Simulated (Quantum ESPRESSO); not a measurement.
# Angle-resolved view of the (111) face of fcc Al (6-atom slab), part 5 of 5

How far below the vacuum do the levels of the (111) face of fcc Al (6-atom slab) lie, and where along the normal do they sit?

Measurements to set the runs against:
- Work function, clean Al(111): 4.24 eV (quoted literature experimental value). Quoted in “Microstructure, Corrosion and Mechanical Properties of TiC Particles/Al-5Mg Composite Fillers for Tungsten Arc Welding of 5083 Aluminum Alloy”, 2019, pmc:6766326.

Quantum ESPRESSO 7.5; DFT, PBEsol, plane waves, ultrasoft GBRV pseudopotentials, scalar-relativistic.

So far, work function, upper face (eV): step 5 (planar potential and vacuum level) 4.14.

### Step 6. Bands by layer (continued)

A(k,E), middle over k along the path and E. Zero: Fermi level.

Ten even steps from '_' (0.01 eV⁻¹) to '@' (1.83 eV⁻¹), each cell a mean:
```
..::::::--==--..____________________..........--====::--==::
::--::::--==......______________..::::--::......__....::::..
==--======--______....________....__::::::......__..--..::--
--::--++==--________..........________::......--====++::::--
....----++__..______________________..::::::::........==..__
..::--++--____..__________________....::::::::..____..==--..
------**::______..______________..____..::::::....::--==----
--==**==__..______....______....______..::....::--::....====
##**##::..__..________......__________..--::....____..::****
++**==__..__....____________________..__..::::....::::--==**
**##....__..__....________________..____::--::::::::----++++
@@--....__..____....__________....____..__--::----::--==--%%
++::....____..____..::......::..____..____..------====::++%%
::::......____..________....______....__..__======::::++##..
__::....__..__....______________....____....----::--++##::__
__::::......____....__________....____..__..::==**%%##..____
__..::....__..______..::::::::______..__......****--..______
____::......__..__________________....__....::..____________
____........____..______________....__......::______________
______--......____....________....__......::..______________
______..::......____..........____........--________________
________--........______________........::..________________
```
Columns: k along the path (Å⁻¹) from 0 to 3.46; rows upwards: E (eV) from -7.7 to 2.13.

Peaks of A(k,E) at the labelled points: for each region the eleven nearest the zero at most, each over 6 % of that point's highest, and the highest may be left out; weight and spread sum the levels within three half widths or 0.3 eV, so near peaks share levels. Peaks of the spectral function, the first 40 of 61 rows:

| point | weight on | E (eV) | A (1/eV) | weight near the peak | rms spread of levels (eV) |
| --- | --- | --- | --- | --- | --- |
| K | total | -3.2 | 7.088 | 5 | 0.211 |
| K | total | -2.76 | 6.469 | 5 | 0.234 |
| K | total | -1.86 | 5.535 | 3 | 0.1 |
| K | total | -1.4 | 2.984 | 3 | 0.215 |
| K | total | -0.68 | 4.554 | 2 | 0 |
| K | total | 0.8 | 4.811 | 3 | 0.138 |
| K | top | -3.2 | 1.674 | 1.495 | 0.213 |
| K | top | -2.76 | 2.546 | 1.722 | 0.215 |
| K | top | -1.86 | 1.735 | 0.994 | 0.104 |
| K | top | -1.4 | 0.919 | 0.883 | 0.215 |
| K | top | -0.68 | 1.731 | 0.768 | 0 |
| K | top | 0.8 | 1.782 | 1.08 | 0.135 |
| K | middle | -3.2 | 3.739 | 2.01 | 0.156 |
| K | middle | -2.76 | 1.377 | 1.556 | 0.227 |
| K | middle | -1.86 | 2.064 | 1.013 | 0.082 |
| K | middle | -1.4 | 1.147 | 1.233 | 0.214 |
| K | middle | -0.68 | 1.092 | 0.464 | 0 |
| K | middle | 0.8 | 1.247 | 0.84 | 0.144 |
| K | middle | 1.06 | 0.998 | 0.84 | 0.144 |
| Γ | total | -7.1 | 2.144 | 1 | 0 |
| Γ | total | -5.36 | 2.159 | 1 | 0 |
| Γ | total | -3.68 | 2.158 | 1 | 0 |
| Γ | total | -1.54 | 2.148 | 1 | 0 |
| Γ | total | 0.58 | 2.153 | 1 | 0 |
| Γ | top | -7.1 | 0.799 | 0.373 | 0 |
| Γ | top | -5.36 | 0.762 | 0.353 | 0 |
| Γ | top | -3.68 | 0.784 | 0.364 | 0 |
| Γ | top | -1.54 | 0.802 | 0.374 | 0 |
| Γ | top | 0.58 | 0.796 | 0.37 | 0 |
| Γ | middle | -7.1 | 0.546 | 0.254 | 0 |
| Γ | middle | -5.36 | 0.635 | 0.295 | 0 |
| Γ | middle | -3.68 | 0.588 | 0.273 | 0 |
| Γ | middle | -1.54 | 0.541 | 0.252 | 0 |
| Γ | middle | 0.58 | 0.55 | 0.257 | 0 |
| M | total | -5.1 | 4.693 | 3 | 0.21 |
| M | total | -4.64 | 4.539 | 2 | 0.037 |
| M | total | -3.78 | 3.956 | 2 | 0.061 |
| M | total | -3.02 | 2.533 | 1 | 0 |
| M | total | -2.48 | 2.439 | 1 | 0 |
| M | total | -1.32 | 2.712 | 2 | 0.144 |

States with weight above 0.08 nearest the zero at K of the zone, within the window kept, -7.9 to 2.1 eV (levels that the program groups as degenerate share a row):

| E (eV) | weight, total | weight, top | weight, middle |
| --- | --- | --- | --- |
| -3.21 | 1.00 | 0.17 | 0.66 |
| -3.20 | 2.00 | 0.48 | 1.04 |
| -2.77 | 2.00 | 0.85 | 0.31 |
| -2.65 | 1.00 | 0.40 | 0.21 |
| -2.06 | 1.00 | 0.41 | 0.19 |
| -1.85 | 2.00 | 0.59 | 0.83 |
| -1.39 | 1.00 | 0.30 | 0.41 |
| -0.68 | 2.00 | 0.77 | 0.46 |
| 0.79 | 2.00 | 0.75 | 0.50 |
| 1.08 | 1.00 | 0.33 | 0.34 |

States with weight above 0.08 nearest the zero at Γ of the zone, within the window kept, -7.9 to 2.1 eV (levels that the program groups as degenerate share a row):

| E (eV) | weight, total | weight, top | weight, middle |
| --- | --- | --- | --- |
| -7.10 | 1.00 | 0.37 | 0.25 |
| -5.36 | 1.00 | 0.35 | 0.29 |
| -3.68 | 1.00 | 0.36 | 0.27 |
| -1.53 | 1.00 | 0.37 | 0.25 |
| 0.58 | 1.00 | 0.37 | 0.26 |

States with weight above 0.08 nearest the zero at M of the zone, within the window kept, -7.9 to 2.1 eV (levels that the program groups as degenerate share a row):

| E (eV) | weight, total | weight, top | weight, middle |
| --- | --- | --- | --- |
| -3.85 | 1.00 | 0.37 | 0.26 |
| -3.73 | 1.00 | 0.30 | 0.41 |
| -3.02 | 1.00 | 0.33 | 0.35 |
| -2.48 | 1.00 | 0.36 | 0.29 |
| -1.34 | 1.00 | 0.39 | 0.23 |
| -1.05 | 1.00 | 0.35 | 0.30 |
| 0.44 | 1.00 | 0.33 | 0.34 |
| 0.50 | 1.00 | 0.38 | 0.24 |
| 1.99 | 1.00 | 0.37 | 0.26 |
| 1.99 | 1.00 | 0.36 | 0.28 |

### Step 7. Outcome

| Property | Result |
| --- | --- |
| work function | 4.14 eV |

In words: The Fermi level of the (111) face of fcc Al (6-atom slab) lies 4.14 eV below the vacuum. No level with weight over 0.3 between −3.0 and 2.1 eV at the labelled points has over 36 % of its weight in the top region and under 6 % in the middle, the test used here for a surface state; levels near these limits can still be surface states of a thicker slab. Against experiment, the work function is 4.14 eV here and 4.24 eV measured (quoted in “Microstructure, Corrosion and Mechanical Properties of TiC Particles/Al-5Mg Composite Fillers for Tungsten Arc Welding of 5083 Aluminum Alloy”, 2019, pmc:6766326), 0.10 eV lower in the calculation. Small or evenly spaced maxima in the DOS and spectra can be ripples of the k-mesh or the slab's few quantum-well levels. The slab's own atoms span 11.6 Å, so bulk bands appear as a few quantum-well levels, and states of the two faces can mix.

Measured cost of this study's runs, whether or not they are used above (PBEsol, Al, cutoff 544.2 eV), on shared hosts:

| program | run | atoms | k-mesh | hardware | wall time |
| --- | --- | --- | --- | --- | --- |
| Quantum ESPRESSO's pw.x | SCF | 1 | 10×10×10 | 4 MPI ranks of Intel Xeon 6975P-C (Granite Rapids) | 1.4 s |
| Quantum ESPRESSO's pw.x | relaxation of atoms | 6 | 12×12×1 | 4 MPI ranks of Intel Xeon 6975P-C (Granite Rapids) | 74 s |
| Quantum ESPRESSO's pw.x | SCF | 6 | 18×18×1 | 4 MPI ranks of Intel Xeon 6975P-C (Granite Rapids) | 20 s |
| Quantum ESPRESSO's pp.x and average.x | post-processing | 6 | 18×18×1 | 1 thread of Intel Xeon 6975P-C (Granite Rapids) | 2.7 s |
| Quantum ESPRESSO's pw.x | bands at fixed density | 6 | – | 4 MPI ranks of Intel Xeon 6975P-C (Granite Rapids) | 12 s |

Each time is that of one step. Some steps read the files of earlier runs, which need not all be listed here.

[Logs are printed without paths, hosts, clocks, repeated set-up lines and the standing remarks that a program may print on its own settings, such as how far it seeks lower states.]

[Hosts, paths, dates, database ids (printed as entryN), source tags and the programs' standing remarks are cut or masked in the printed files.]

[Maps of the electrostatic potential energy from the unnamed code leave out the sawtooth potential of an applied field or a dipole correction, so their vacuum need not be flat; work functions include it.]
